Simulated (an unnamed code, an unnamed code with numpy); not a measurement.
# MgO (Periclase): Seebeck coefficient, 900 K against p-type doping, fitted and tested on a withheld row

The database entry behind the starting cell differs from later determinations by our own check (about 0.1 % long), so it need not match the best structure at ambient conditions.

System: MgO (Periclase), 1 Mg and 1 O in the cell, space group Fm-3m. Cell as run: a = 2.980, b = 2.980, c = 2.980 Å, angles 60.0, 60.0, 60.0°, 2 atoms. From the study “MgO (Periclase): band edges, effective masses and transport”.

Method: DFT PBEsol, scalar-relativistic, plane waves, PAW (unnamed code). Settings shared by all rows: cutoff 420 eV. Semilocal functionals usually give gaps that are too small, and light masses that are too light along with them. Without spin–orbit coupling the valence top is threefold; the coupling would split off one band and change the heavy-hole masses.

Boltzmann transport in rigid bands with a constant relaxation time, without phonon drag. Mean of the diagonal.

Results; the value marked ? is withheld:

| p-type doping (cm⁻³) | Seebeck coefficient, 900 K (μV/K) |
| --- | --- |
| 1.000e17 | 1053.8 |
| 1.000e18 | 855.4 |
| 3.000e18 | ? |
| 1.000e19 | 657.0 |
| 3.000e19 | 562.5 |
| 1.000e20 | 459.1 |
| 3.000e20 | 365.5 |
| 1.000e21 | 265.5 |

Q: Fit the rows given and predict the Seebeck coefficient, 900 K at p-type doping = 3.000e18 cm⁻³.

**Law.** For a non-degenerate semiconductor the Seebeck coefficient moves by (k/e) ln 10 = 198 μV/K for each decade of carriers, a straight line in log10 n. Only rows with |S| over 200 μV/K (a picked bound, near the onset of degeneracy) and past any maximum of |S| are used. In symbols, S = c0 + c1 log10 n, with Seebeck coefficient, 900 K in μV/K.

**Fit.** Least squares on 7 rows: the means are 19.2791 for log10 n and 602.686 for the value; the sums about the means are Sxx = 11.8636 and Sxy = -2342.39. So c1 = Sxy/Sxx = -197.443 and c0 = 602.686 − c1 × 19.2791 = 4409.22.

| p-type doping (cm⁻³) | log10 n | computed | fit | computed − fit |
| --- | --- | --- | --- | --- |
| 1.000e17 | 17 | 1053.8 | 1052.69 | 1.11 |
| 1.000e18 | 18 | 855.4 | 855.25 | 0.15 |
| 1.000e19 | 19 | 657.0 | 657.80 | -0.80 |
| 3.000e19 | 19.477 | 562.5 | 563.62 | -1.12 |
| 1.000e20 | 20 | 459.1 | 460.36 | -1.26 |
| 3.000e20 | 20.477 | 365.5 | 366.18 | -0.68 |
| 1.000e21 | 21 | 265.5 | 262.92 | 2.58 |

The slope is -197 μV/K a decade, 100 % of the non-degenerate 198.

**Prediction.** At p-type doping = 3.000e18 cm⁻³, log10 n = 18.477, so the law predicts 761.07 μV/K. The computed value is 760.7 μV/K, 0.37 below the prediction (under 0.1 % of it). The row lies between fitted rows, so this is an interpolation. The miss is smaller than the rms residual of the fit, 1.30.

Wall times in the study that this comes from, which may hold more runs than are used here (unnamed code, PBEsol, MgO, 2 atoms, cutoff 420 eV), all on 1 × NVIDIA GB200 with 16 threads of Arm Neoverse V2, shared host:

| run | k-mesh | dense mesh | runs | wall time |
| --- | --- | --- | --- | --- |
| SCF | 8×8×8 | – | 1 | 1.5 s |
| cell relaxation | 10×10×10 | – | 2 | 1.9 to 2.4 s each |
| SCF, dense-mesh levels and bands, from a saved state | 10×10×10 | 20×20×20 | 1 | 1.6 s |
| SCF and states at listed k-points, from a saved state | 10×10×10 | – | 1 | 1.4 s |

[Hosts, paths, dates, database ids (printed as entryN), source tags and the programs' standing remarks are cut or masked in the printed files.]
